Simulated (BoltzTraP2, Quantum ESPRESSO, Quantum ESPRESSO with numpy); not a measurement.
# K2Te: Seebeck coefficient, 600 K against p-type doping, fitted and tested on a withheld row

The database entry behind the starting cell differs from later determinations by our own check (0.1 to 0.3 % short, probably kX units), so it need not match the best structure at ambient conditions.

System: K2Te, 2 K and 1 Te in the cell, space group Fm-3m. Cell as run: a = 5.567, b = 5.567, c = 5.567 Å, angles 60.0, 60.0, 60.0°, 3 atoms. From the study “K2Te: band edges, effective masses and transport”.

Method: DFT LDA, scalar-relativistic, plane waves, GBRV ultrasoft pseudopotentials (Quantum ESPRESSO 7.5). Settings shared by all rows: cutoff 40 Ry. Semilocal functionals usually give gaps that are too small, and light masses that are too light along with them. Spin–orbit coupling is left out, which can shift and split bands of the heavier elements.

Boltzmann transport in rigid bands with a constant relaxation time, without phonon drag. Mean of the diagonal.

Results; the value marked ? is withheld:

```
p-type doping (cm⁻³)  Seebeck coefficient, 600 K (μV/K)
            1.000e17                             1165.3
            1.000e18                              966.9
            3.000e18                              872.2
            1.000e19                              768.5
            3.000e19                              673.8
            1.000e20                              570.0
            3.000e20                                  ?
            1.000e21                              370.6
```

What Seebeck coefficient, 600 K should the row at p-type doping = 3.000e20 cm⁻³ hold? Fit a suitable law to the other rows.

**Law.** For a non-degenerate semiconductor the Seebeck coefficient moves by (k/e) ln 10 = 198 μV/K for each decade of carriers, a straight line in log10 n. Only rows with |S| over 200 μV/K (a picked bound, near the onset of degeneracy) and past any maximum of |S| are used. In symbols, S = c0 + c1 log10 n, with Seebeck coefficient, 600 K in μV/K.

**Fit.** Least squares on 7 rows: the means are 18.9934 for log10 n and 769.614 for the value; the sums about the means are Sxx = 10.5008 and Sxy = -2085.66. So c1 = Sxy/Sxx = -198.62 and c0 = 769.614 − c1 × 18.9934 = 4542.08.

```
p-type doping (cm⁻³)  log10 n  computed      fit  computed − fit
            1.000e17       17    1165.3  1165.54           -0.24
            1.000e18       18     966.9   966.92           -0.02
            3.000e18   18.477     872.2   872.18            0.02
            1.000e19       19     768.5   768.30            0.20
            3.000e19   19.477     673.8   673.56            0.24
            1.000e20       20     570.0   569.68            0.32
            1.000e21       21     370.6   371.06           -0.46
```

The slope is -199 μV/K a decade, 100 % of the non-degenerate 198.

**Prediction.** At p-type doping = 3.000e20 cm⁻³, log10 n = 20.477, so the law predicts 474.94 μV/K. The computed value is 475.1 μV/K, 0.16 above the prediction (under 0.1 % of it). The row lies between fitted rows, so this is an interpolation. The miss is smaller than the rms residual of the fit, 0.26.

Measured cost of this study's runs, whether or not they are used above (Quantum ESPRESSO's pw.x, LDA, K2Te, 3 atoms, cutoff 40 Ry), all on 4 MPI ranks of Arm Neoverse V2, shared host:

| run | k-mesh | dense mesh | runs | wall time |
| --- | --- | --- | --- | --- |
| SCF | 4×4×4 | – | 1 | 5.9 s |
| cell relaxation | 6×6×6 | – | 1 | 71 s |
| SCF | 6×6×6 | – | 1 | 15 s |
| states at fixed density | 14×14×14 | 14×14×14 | 1 | 47 s |
| bands at fixed density | – | – | 4 | 10 to 76 s each |

Each time is that of one step. Some steps read the files of earlier runs, which need not all be listed here.

[Launcher and loader lines and one remark on files are left out of these logs.]

[Logs are printed without paths, hosts, clocks, repeated set-up lines and the standing remarks that a program may print on its own settings, such as how far it seeks lower states.]

[Hosts, paths, dates, database ids (printed as entryN), source tags and the programs' standing remarks are cut or masked in the printed files.]
